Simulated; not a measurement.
**H_i (6-fold void) in BeH2 (Ibam), charge 0**

How does the lattice of BeH2 (Ibam) respond to H_i (6-fold void) at charge 0, and which states lie at the filling edge? The model is a cell of 72 host atoms with 1 H put in.

Main program and level: unnamed code; plane-wave PAW DFT, PBEsol; relaxation and single points of a defect supercell.

## 1. The starting structure

The cell holds 73 atoms: 24 Be and 49 H. Cell: a = 11.555 Å, b = 8.530 Å, c = 9.625 Å, α = 78.8°, β = 46.4°, γ = 54.8°. It derives from BeH2 (space group Ibam). Nearest the centre at fractional (0.784, 0.507, 0.441): H73 at 0.00 Å, H71 at 1.77 Å, H64 at 1.78 Å, H44 at 1.82 Å, H36 at 1.84 Å, Be24 at 1.85 Å, H56 at 2.13 Å, H27 at 2.25 Å.

Screening for the image-charge correction: ε∞ = (3.63, 3.74, 3.59), ε0 = (4.37, 5.16, 5.26), from a response run on this crystal (DFPT, PBEsol) at that run's own cell.

The cell's shortest repeat is 8.0 Å.

The run is spin-polarised, with the moment locked to 1 μB.

## 2. Relaxing the atoms, PBEsol

Each atom starts 0.05 Å or so off its site in a random direction. Forces are taken at one point at (¼, ¼, ¼). The electron count is odd, so at least one spin is unpaired; this run locks the moment at 1 μB.

q0_M1.relax/input.yaml

```yaml
crystal:
  lattice:
    - [0.0, 8.75735955, 7.53777216]
    - [3.99332615, 0.0, 7.53777216]
    - [3.99332615, 8.75735955, 0.0]
  atoms:
    - { symbol: Be, position: [0.125, 0.625, 0.375] }
    - { symbol: Be, position: [0.375, 0.875, 0.625] }
    - { symbol: Be, position: [0.625, 0.125, 0.875] }
    - { symbol: Be, position: [0.875, 0.375, 0.125] }
    - { symbol: Be, position: [0.125, 0.625, 0.875] }
    - { symbol: Be, position: [0.375, 0.875, 0.125] }
    - { symbol: Be, position: [0.625, 0.125, 0.375] }
    - { symbol: Be, position: [0.875, 0.375, 0.625] }
    - { symbol: Be, position: [0.02468412, 0.47531588, 0.64340939] }
    - { symbol: Be, position: [0.27468412, 0.72531588, 0.89340939] }
    - { symbol: Be, position: [0.52468412, 0.97531588, 0.14340939] }
    - { symbol: Be, position: [0.77468412, 0.22531588, 0.39340939] }
    - { symbol: Be, position: [0.14340939, 0.35659061, 0.02468412] }
    - { symbol: Be, position: [0.39340939, 0.60659061, 0.27468412] }
    - { symbol: Be, position: [0.64340939, 0.85659061, 0.52468412] }
    - { symbol: Be, position: [0.89340939, 0.10659061, 0.77468412] }
    - { symbol: Be, position: [0.10659061, 0.89340939, 0.22531588] }
    - { symbol: Be, position: [0.35659061, 0.14340939, 0.47531588] }
    - { symbol: Be, position: [0.60659061, 0.39340939, 0.72531588] }
    - { symbol: Be, position: [0.85659061, 0.64340939, 0.97531588] }
    - { symbol: Be, position: [0.22531588, 0.77468412, 0.60659061] }
    - { symbol: Be, position: [0.47531588, 0.02468412, 0.85659061] }
    - { symbol: Be, position: [0.72531588, 0.27468412, 0.10659061] }
    - { symbol: Be, position: [0.97531588, 0.52468412, 0.35659061] }
    - { symbol: H, position: [0.16190418, 0.99209117, 0.24854513] }
    - { symbol: H, position: [0.41190418, 0.24209117, 0.49854513] }
    - { symbol: H, position: [0.66190418, 0.49209117, 0.74854513] }
    - { symbol: H, position: [0.91190418, 0.74209117, 0.99854513] }
    - { symbol: H, position: [0.00790883, 0.83809582, 0.40254049] }
    - { symbol: H, position: [0.25790883, 0.08809582, 0.65254049] }
    - { symbol: H, position: [0.50790883, 0.33809582, 0.90254049] }
    - { symbol: H, position: [0.75790883, 0.58809582, 0.15254049] }
    - { symbol: H, position: [0.24854513, 0.59745951, 0.66190418] }
    - { symbol: H, position: [0.49854513, 0.84745951, 0.91190418] }
    - { symbol: H, position: [0.74854513, 0.09745951, 0.16190418] }
    - { symbol: H, position: [0.99854513, 0.34745951, 0.41190418] }
    - { symbol: H, position: [0.09745951, 0.74854513, 0.99209117] }
    - { symbol: H, position: [0.34745951, 0.99854513, 0.24209117] }
    - { symbol: H, position: [0.59745951, 0.24854513, 0.49209117] }
    - { symbol: H, position: [0.84745951, 0.49854513, 0.74209117] }
    - { symbol: H, position: [0.21958051, 0.78041949, 0.46069034] }
    - { symbol: H, position: [0.46958051, 0.03041949, 0.71069034] }
    - { symbol: H, position: [0.71958051, 0.28041949, 0.96069034] }
    - { symbol: H, position: [0.96958051, 0.53041949, 0.21069034] }
    - { symbol: H, position: [0.21069034, 0.28930966, 0.46958051] }
    - { symbol: H, position: [0.46069034, 0.53930966, 0.71958051] }
    - { symbol: H, position: [0.71069034, 0.78930966, 0.96958051] }
    - { symbol: H, position: [0.96069034, 0.03930966, 0.21958051] }
    - { symbol: H, position: [0.03041949, 0.46958051, 0.78930966] }
    - { symbol: H, position: [0.28041949, 0.71958051, 0.03930966] }
    - { symbol: H, position: [0.53041949, 0.96958051, 0.28930966] }
    - { symbol: H, position: [0.78041949, 0.21958051, 0.53930966] }
    - { symbol: H, position: [0.03930966, 0.96069034, 0.78041949] }
    - { symbol: H, position: [0.28930966, 0.21069034, 0.03041949] }
    - { symbol: H, position: [0.53930966, 0.46069034, 0.28041949] }
    - { symbol: H, position: [0.78930966, 0.71069034, 0.53041949] }
    - { symbol: H, position: [0.15254049, 0.50145487, 0.25790883] }
    - { symbol: H, position: [0.40254049, 0.75145487, 0.50790883] }
    - { symbol: H, position: [0.65254049, 0.00145487, 0.75790883] }
    - { symbol: H, position: [0.90254049, 0.25145487, 0.00790883] }
    - { symbol: H, position: [0.00145487, 0.65254049, 0.58809582] }
    - { symbol: H, position: [0.25145487, 0.90254049, 0.83809582] }
    - { symbol: H, position: [0.50145487, 0.15254049, 0.08809582] }
    - { symbol: H, position: [0.75145487, 0.40254049, 0.33809582] }
    - { symbol: H, position: [0.24209117, 0.41190418, 0.84745951] }
    - { symbol: H, position: [0.49209117, 0.66190418, 0.09745951] }
    - { symbol: H, position: [0.74209117, 0.91190418, 0.34745951] }
    - { symbol: H, position: [0.99209117, 0.16190418, 0.59745951] }
    - { symbol: H, position: [0.08809582, 0.25790883, 0.00145487] }
    - { symbol: H, position: [0.33809582, 0.50790883, 0.25145487] }
    - { symbol: H, position: [0.58809582, 0.75790883, 0.50145487] }
    - { symbol: H, position: [0.83809582, 0.00790883, 0.75145487] }
    - { symbol: H, position: [0.784311, 0.507423, 0.440851] }
  host:
    repeats: [1, 1, 1]
    atoms:
      - { symbol: Be, position: [0.125, 0.625, 0.375] }
      - { symbol: Be, position: [0.375, 0.875, 0.625] }
      # ... 70 more atoms of the perfect host
basis:
  ecutwfc: 420
  xc_grid: 2
hamiltonian:
  xc: pbesol
kpoints:
  mp_grid: { grid: [1, 1, 1], shift: [0.25, 0.25, 0.25] }
magnetization:
  spin_polarized: true
  initial_magnetization: 1
  spin_locking: { lock_magnetization: hard }
scf:
  occupations: { method: fixed }
  max_iter: 80
output:
  forces: true
  charged_corrections:
    epsilon: [3.63, 3.74, 3.59]
    static_epsilon: [4.37, 5.16, 5.26]
    defect_position: [0.784311, 0.507423, 0.440851]
relax:
  f_tol: 0.02
  max_steps: 80
  random_displacement: { amplitude: 0.05, seed: 2370 }
checkpoint:
  write: "../q0_M1.relax.run"
  compress: false
  write_wavefunctions: true
  write_every: 100000
```

Launch:

```console
$ dft run input.yaml --threads 4 --pin off --max-ram 7536MiB --backend cpu --events-out ev --progress --plain --runs-dir out
```

Numbers of over 12 decimals in the logs are rounded to 6 here.

What it wrote:

```text
[... repeated set-up lines and file paths are left out, and long positions are rounded to six places ...]
Engine: dft, aarch64-unknown-linux-gnu
Pseudopotentials: kind: paw
Pseudopotential: Be, paw, valence charge 2, recommended cutoff 420 eV (normal), Be.paw
Pseudopotential: H, paw, valence charge 1, recommended cutoff 420 eV (normal), H.paw
Functional definition: PBEsol
  exchange = pbesol_x
  correlation = pbesol_c
Crystal: 73 atoms, lattice volume = 527.207 Å³
Basis set: ecut = 420 eV, 10305 PW (Γ), exchange–correlation on 160×120×144 points (8 copies of the dense FFT grid, shifted against one another)
Bands: 122, of which v1, the nominal top of the filled ones, is band 49 counted from 1 (48 counted from 0)
Symmetry: 1 space group operations
k-points: 1
Non-local potential: Be, projectors of the file, l = 0: 2, l = 1: 2, l = 2: 1
Non-local potential: H, projectors of the file, l = 0: 2, l = 1: 1
PAW form: soft (Blöchl's): semilocal exchange-correlation on the pseudo side does not see the compensation charge
PAW frozen core: Be, regenerated for the run's functional, and the local potential with it (the file was generated under x = pbe(κ = 0.804, μ = 0.219515), c = pbe(β = 0.066725))
PAW one-centre angular grid: Be, 110 points (default); XC on 64 Gauss nodes
PAW one-centre angular grid: H, 110 points (default); XC on 64 Gauss nodes
Initial density: superposition of atomic densities (chi_scale 0.1, normalization cell, long waves kept (reshape's long-wave potential 0.03 eV rms))
Starting moments: Σ|m| = 1 μB on 73 of 73 sites
Initial wavefunctions: pseudopotential atomic-orbital guess
Functional: x = pbesol(κ = 0.804, μ = 0.123457), c = pbesol(β = 0.046)
SCF iter   1: F=—  HF=-2945.762636 eV  |F-HF|=—  |Δ(HF+E_count)|=         —  Δρ=4.41e-2 (↑4.31e-2 ↓4.41e-2)  dr2=3.37e1  dr2_m=2.18e-1  M=1.000 μB ∫|m|=1.010 μB  β_m=0.30  ethr=3.10e-3  ⟨swp⟩=6.0  Hψ=928  notcnv=0  defer=136
preconditioner: auto → Resta (q_TF=auto, 2.058 Å⁻¹)  ε∞=2.6  [insulator: Δε(μ)=2.245 eV  Ē_g=12.640 eV  n_scr=78 (ndim 8)  ℏωp=15.9 eV  f_vac=0.000  ε∞_Penn≈2.6]
spin=Collinear: Resta preconditioning applied to the charge; magnetization (m = ρ↑ − ρ↓) channel mixes plain (no charge-response kernel on spin).
SCF iter   2: F=—  HF=-2939.932387 eV  |F-HF|=—  |Δ(HF+E_count)|=    5.83e0  Δρ=3.06e-2 (↑3.00e-2 ↓3.06e-2)  dr2=1.69e1  dr2_m=1.31e-1  M=1.000 μB ∫|m|=1.013 μB  β_m=0.65  ethr=3.10e-3  ⟨swp⟩=3.0  Hψ=358  notcnv=0  defer=141
SCF iter   3: F=—  HF=-2934.315236 eV  |F-HF|=—  |Δ(HF+E_count)|=    5.62e0  Δρ=2.20e-3 (↑2.20e-3 ↓2.10e-3)  dr2=5.91e-2  dr2_m=1.57e-3  M=1.000 μB ∫|m|=1.048 μB  β_m=0.79  ethr=3.10e-3  ⟨swp⟩=2.5  Hψ=293  notcnv=0  defer=137
SCF iter   4: F=—  HF=-2934.358089 eV  |F-HF|=—  |Δ(HF+E_count)|=   4.29e-2  Δρ=5.63e-4 (↑5.63e-4 ↓4.81e-4)  dr2=5.39e-3  dr2_m=1.71e-4  M=1.000 μB ∫|m|=1.052 μB  β_m=0.90  ethr=6.09e-5  ⟨swp⟩=3.0  Hψ=361  notcnv=0  defer=143
SCF iter   5: F=—  HF=-2934.364477 eV  |F-HF|=—  |Δ(HF+E_count)|=   6.39e-3  Δρ=6.99e-5 (↑6.99e-5 ↓6.86e-5)  dr2=1.33e-4  dr2_m=3.63e-7  M=1.000 μB ∫|m|=1.054 μB  β_m=0.92  ethr=5.56e-6  ⟨swp⟩=3.5  Hψ=212  notcnv=0  defer=143
SCF iter   6: F=—  HF=-2934.364624 eV  |F-HF|=—  |Δ(HF+E_count)|=   1.48e-4  Δρ=1.68e-5 (↑1.67e-5 ↓1.68e-5)  dr2=7.31e-6  dr2_m=5.07e-8  M=1.000 μB ∫|m|=1.054 μB  β_m=0.96  ethr=1.37e-7  ⟨swp⟩=2.0  Hψ=205  notcnv=0  defer=143
SCF iter   7: F=-2934.364636 eV  HF=-2934.364636 eV  |F-HF|=1.70e-7  |Δ(HF+E_count)|=   1.13e-5  Δρ=3.35e-6 (↑2.88e-6 ↓3.35e-6)  dr2=2.41e-7  dr2_m=5.20e-9  M=1.000 μB ∫|m|=1.054 μB  ethr=7.54e-9  ⟨swp⟩=3.0  Hψ=446  notcnv=0
SCF 1 converged in 7 iterations: F = -2934.364636 eV  dr2 = 2.41e-7
  greatest PAW one-centre occupation: 0.428 electrons in one spin orbital (limit 2), on the H atom at site 72 (counted from 0), in its partial waves of l = 0
relax step   1: F+E_penalty+E_count = -2934.36463591 eV  Δ(F+E_penalty+E_count) = +0.000e0 eV  max|allowed force component| = 1.240e0 eV/Å  Δτ_max = 0.0000 Å  (7 SCF iters, dr2 threshold 1.00e-5 eV, accepted)
[... the SCF cycles and remarks between the steps are left out from here to the last step ...]
relax step   2: F+E_penalty+E_count = -2935.13662960 eV  Δ(F+E_penalty+E_count) = -7.720e-1 eV  max|allowed force component| = 6.399e-1 eV/Å  Δτ_max = 0.1913 Å  (5 SCF iters, dr2 threshold 9.62e-5 eV, accepted)
relax step   3: F+E_penalty+E_count = -2935.31482719 eV  Δ(F+E_penalty+E_count) = -1.782e-1 eV  max|allowed force component| = 1.701e-1 eV/Å  Δτ_max = 0.2000 Å  (6 SCF iters, dr2 threshold 2.56e-5 eV, accepted)
relax step   4: F+E_penalty+E_count = -2935.33314039 eV  Δ(F+E_penalty+E_count) = -1.831e-2 eV  max|allowed force component| = 6.631e-2 eV/Å  Δτ_max = 0.2000 Å  (6 SCF iters, dr2 threshold 2.04e-6 eV, accepted)
relax step   5: F+E_penalty+E_count = -2935.33542454 eV  Δ(F+E_penalty+E_count) = -2.284e-3 eV  max|allowed force component| = 1.299e-1 eV/Å  Δτ_max = 0.2000 Å  (8 SCF iters, accepted)
relax step   6: F+E_penalty+E_count = -2935.38662270 eV  Δ(F+E_penalty+E_count) = -5.120e-2 eV  max|allowed force component| = 1.927e-1 eV/Å  Δτ_max = 0.1828 Å  (6 SCF iters, dr2 threshold 2.57e-6 eV, accepted)
relax step   7: F+E_penalty+E_count = -2935.43526652 eV  Δ(F+E_penalty+E_count) = -4.864e-2 eV  max|allowed force component| = 1.095e-1 eV/Å  Δτ_max = 0.1937 Å  (6 SCF iters, dr2 threshold 3.71e-5 eV, accepted)
relax step   8: F+E_penalty+E_count = -2935.44290989 eV  Δ(F+E_penalty+E_count) = -7.643e-3 eV  max|allowed force component| = 7.193e-2 eV/Å  Δτ_max = 0.0571 Å  (6 SCF iters, dr2 threshold 3.87e-6 eV, accepted)
relax step   9: F+E_penalty+E_count = -2935.44630095 eV  Δ(F+E_penalty+E_count) = -3.391e-3 eV  max|allowed force component| = 3.831e-2 eV/Å  Δτ_max = 0.0267 Å  (5 SCF iters, dr2 threshold 1.67e-6 eV, accepted)
relax step  10: F+E_penalty+E_count = -2935.44883689 eV  Δ(F+E_penalty+E_count) = -2.536e-3 eV  max|allowed force component| = 2.212e-2 eV/Å  Δτ_max = 0.0478 Å  (6 SCF iters, dr2 threshold 4.16e-7 eV, accepted)
SCF iter   1: F=—  HF=-2935.452227 eV  |F-HF|=—  |Δ(HF+E_count)|=         —  Δρ=1.51e-3 (↑1.51e-3 ↓1.26e-3)  dr2=2.04e-2  dr2_m=1.99e-3  M=1.000 μB ∫|m|=1.080 μB  β_m=0.30  ethr=2.07e-4  ⟨swp⟩=5.0  Hψ=443  notcnv=0  defer=142
SCF iter   2: F=—  HF=-2935.451192 eV  |F-HF|=—  |Δ(HF+E_count)|=   1.04e-3  Δρ=1.09e-3 (↑1.09e-3 ↓8.86e-4)  dr2=1.01e-2  dr2_m=1.05e-3  M=1.000 μB ∫|m|=1.080 μB  β_m=0.65  ethr=2.10e-5  ⟨swp⟩=1.5  Hψ=261  notcnv=0  defer=142
SCF iter   3: F=—  HF=-2935.450590 eV  |F-HF|=—  |Δ(HF+E_count)|=   6.02e-4  Δρ=6.23e-5 (↑6.23e-5 ↓4.77e-5)  dr2=3.53e-5  dr2_m=7.80e-6  M=1.000 μB ∫|m|=1.080 μB  β_m=0.66  ethr=1.04e-5  ⟨swp⟩=2.5  Hψ=207  notcnv=0  defer=143
SCF iter   4: F=—  HF=-2935.450606 eV  |F-HF|=—  |Δ(HF+E_count)|=   1.59e-5  Δρ=2.14e-5 (↑2.14e-5 ↓1.66e-5)  dr2=2.82e-6  dr2_m=8.02e-7  M=1.000 μB ∫|m|=1.080 μB  β_m=0.83  ethr=3.64e-8  ⟨swp⟩=2.0  Hψ=193  notcnv=0  defer=138
iter 5 did not close the SCF: its close was put off for a magnetic moment that had not settled (scf_convergence_deferred on its scf_iter line)
SCF iter   5: F=-2935.450609 eV  HF=-2935.450609 eV  |F-HF|=5.34e-8  |Δ(HF+E_count)|=   3.67e-6  Δρ=2.32e-6 (↑2.32e-6 ↓1.65e-6)  dr2=4.68e-8  dr2_m=8.88e-9  M=1.000 μB ∫|m|=1.080 μB  β_m=0.89  ethr=1.03e-10  ⟨swp⟩=2.5  Hψ=553  notcnv=0
SCF iter   6: F=-2935.450609 eV  HF=-2935.450609 eV  |F-HF|=2.77e-9  |Δ(HF+E_count)|=   6.52e-8  Δρ=4.02e-7 (↑4.02e-7 ↓3.69e-7)  dr2=2.46e-9  dr2_m=2.94e-10  M=1.000 μB ∫|m|=1.080 μB  ethr=4.83e-11  ⟨swp⟩=1.0  Hψ=455  notcnv=0
SCF 11 converged in 6 iterations: F = -2935.450609 eV  dr2 = 2.46e-9
relax step  11: F+E_penalty+E_count = -2935.45060936 eV  Δ(F+E_penalty+E_count) = -1.772e-3 eV  max|allowed force component| = 1.667e-2 eV/Å  Δτ_max = 0.0642 Å  (6 SCF iters, accepted)
NSCF: frozen V_eff on 1 k-points
the band table was solved once a step of the walk had ended and its energy, with any forces and stress, was formed, with the checks that follow a solve (1652 applications of the Hamiltonian). They found nothing against the state; [...]
SCF converged after 6 iterations
Stability checked in part: among states of this total moment the steps that led to this state did not find it unstable. No probe was made; neither looks for a lower state of another moment (fixed_total_moment; see scf.lower_state_search)
Magnetization: 1.0000 μB (49.0000 up, 48.0000 down)
Absolute magnetization: 1.0814 μB (∫|ρ↑−ρ↓|, with the PAW one-centre terms)
Spin contamination: 0.0027 ħ² per cell (⟨S²⟩ above its minimum at these occupations)
Per-site moments (μB) at R_I (Å): [(0.00269471, 0.590923), (0.023428, 0.586561), (0.000301932, 0.590321), [... 70 left out ...]
Free energy (F): -2935.450609 eV
Harris-Foulkes:  -2935.450609 eV  (|F-HF|=2.77e-9)
Internal energy: -2935.450609 eV  (E = F + TS)
E sigma→0 (E₀):  -2935.450609 eV
Fermi energy:    1.418543 (↑ 1.418543, ↓ -1.060531) eV
--- Per-component energies (eV) ---
  E_band       = -334.078717
  E_kinetic    = 1148.715572
  E_local      = -1017.509049  (includes V_loc(G=0)·N_el)
  E_nonlocal   = 186.026539
  E_hartree    = 230.119815
  E_xc         = -891.269522
  E_vxc        = -1046.778464  (∫ρ·V_xc dr)
  E_paw        = -1398.681865  (= ΣΔE_a)
  E_vpaw       = -64.710208  (= ΣTr[D̂ρ^β])
  E_aug_tail   = -0.062692  (compensation charges beyond the density's cutoff)
  E_ewald      = -1193.018160
  E_core_change = 0.228752  (= ΣΔE_core)
  E_smearing   = -0.000000  (= −TS)
  E_closure    = 0.000000  (closes the sum)
  Σ components = -2935.450609   (vs F -2935.450609, Δ=0.00e0)
--- Forces (eV/Å), atoms counted from 1 ---
  atom   1  Be     0.00413229     0.01638827     0.01388459
  atom   2  Be     0.00475269     0.00290902    -0.00383408
  [... 5 atoms left out ...]
  atom   8  Be    -0.00466004    -0.00507703    -0.00233005
  [... 6 atoms left out ...]
  atom  15  Be    -0.01588636    -0.00376810    -0.01547875
  [... 8 atoms left out ...]
  atom  24  Be    -0.00457789    -0.00544137     0.01667372
  [... 2 atoms left out ...]
  atom  27  H     -0.00038048    -0.00298164    -0.00006112
  [... 8 atoms left out ...]
  atom  36  H      0.00620852     0.00029683    -0.00607030
  [... 7 atoms left out ...]
  atom  44  H     -0.00237281     0.00609922    -0.00160957
  [... 11 atoms left out ...]
  atom  56  H     -0.00052982     0.00262349    -0.00852679
  [... 7 atoms left out ...]
  atom  64  H     -0.00144402    -0.00294187    -0.00135625
  [... 6 atoms left out ...]
  atom  71  H     -0.00202280     0.00044981     0.00464248
  [... 1 atom left out ...]
  atom  73  H      0.00815549     0.00032287     0.00870607
  max |Σ_I F_I| component: 4.40e-6 eV/Å
--- Band table (eV) ---
  k-point 0 ↑: bands = ["-8.1077", "-7.1348", "-6.7727", "-6.6324", [... 114 left out ...] "12.5157", "12.6328", "12.6804", "12.8738"]
  k-point 0 ↓: bands = ["-8.0025", "-6.9510", "-6.7247", "-6.6045", [... 114 left out ...] "12.5474", "12.6596", "12.7249", "12.9113"]
--- Relaxed structure (11 steps of the walk, 11 accepted, 0 SCFs on fresh bases) ---
  F+E_penalty+E_count = -2935.45060936 eV   max|allowed force component| = 1.667e-2 eV/Å
  atoms:
    - { symbol: Be, position: [0.122735, 0.624621, 0.374583] }
    - { symbol: Be, position: [0.342703, 0.893406, 0.638656] }
    [... 5 atoms left out ...]
    - { symbol: Be, position: [0.875160, 0.374024, 0.628293] }
    [... 6 atoms left out ...]
    - { symbol: Be, position: [0.656030, 0.841530, 0.522134] }
    [... 8 atoms left out ...]
    - { symbol: Be, position: [0.962601, 0.534469, 0.364631] }
    [... 2 atoms left out ...]
    - { symbol: H, position: [0.661526, 0.487456, 0.755804] }
    [... 8 atoms left out ...]
    - { symbol: H, position: [0.993944, 0.353064, 0.417143] }
    [... 7 atoms left out ...]
    - { symbol: H, position: [0.996375, 0.524397, 0.187864] }
    [... 11 atoms left out ...]
    - { symbol: H, position: [0.816376, 0.738599, 0.517958] }
    [... 7 atoms left out ...]
    - { symbol: H, position: [0.748736, 0.401149, 0.338846] }
    [... 6 atoms left out ...]
    - { symbol: H, position: [0.564079, 0.774872, 0.511560] }
    [... 1 atom left out ...]
    - { symbol: H, position: [0.739996, 0.622996, 0.456132] }
```

The job ended after 59 s (4 threads of Arm Neoverse V1, shared host; peak memory 1.1 GiB).

Relaxation path:

```tsv
step	energy less that of the first step (eV)	largest force component (eV/Å)
1	0.0000	1.2404
2	-0.7720	0.6399
3	-0.9502	0.1701
4	-0.9685	0.0663
5	-0.9708	0.1299
6	-1.0220	0.1927
7	-1.0706	0.1095
8	-1.0783	0.0719
9	-1.0817	0.0383
10	-1.0842	0.0221
11	-1.0860	0.0167
```

The atoms that moved most (Å, from the sites as typed, ahead of the random displacement, the mean shift of all atoms taken out):

```tsv
atom	dx	dy	dz	length
H73	0.520	-0.251	0.543	0.792
H56	0.059	0.131	0.420	0.444
Be2	0.125	-0.160	-0.099	0.226
H44	-0.118	0.038	0.162	0.204
H30	0.079	-0.159	-0.066	0.189
H71	0.105	-0.118	-0.048	0.165
H42	-0.066	0.054	-0.124	0.150
Be15	-0.073	0.092	-0.013	0.118
```

The largest force component ends at 0.0167 eV/Å, within the tolerance of 0.02 eV/Å. The energy fell by 1.09 eV, counted from the randomly displaced start.

Neighbours of H73 at the end:

```tsv
atom	distance (Å)
H71	1.353
Be15	1.531
Be24	1.690
H44	1.890
H56	2.015
H36	2.254
H64	2.306
H67	2.414
```

(Continued in part 2 of 2.)

[Logs are printed without paths, hosts, clocks, repeated set-up lines and the standing remarks that a program may print on its own settings, such as how far it seeks lower states.]

[Hosts, paths, dates, database ids (printed as entryN), source tags and the programs' standing remarks are cut or masked in the printed files.]

[A defect's name tells the site on which it was built; relaxed atoms can leave that site.]

[For some hosts the program warned that the k-mesh of the response run may be too coarse for force constants and the static dielectric constant; such warnings are not shown here.]
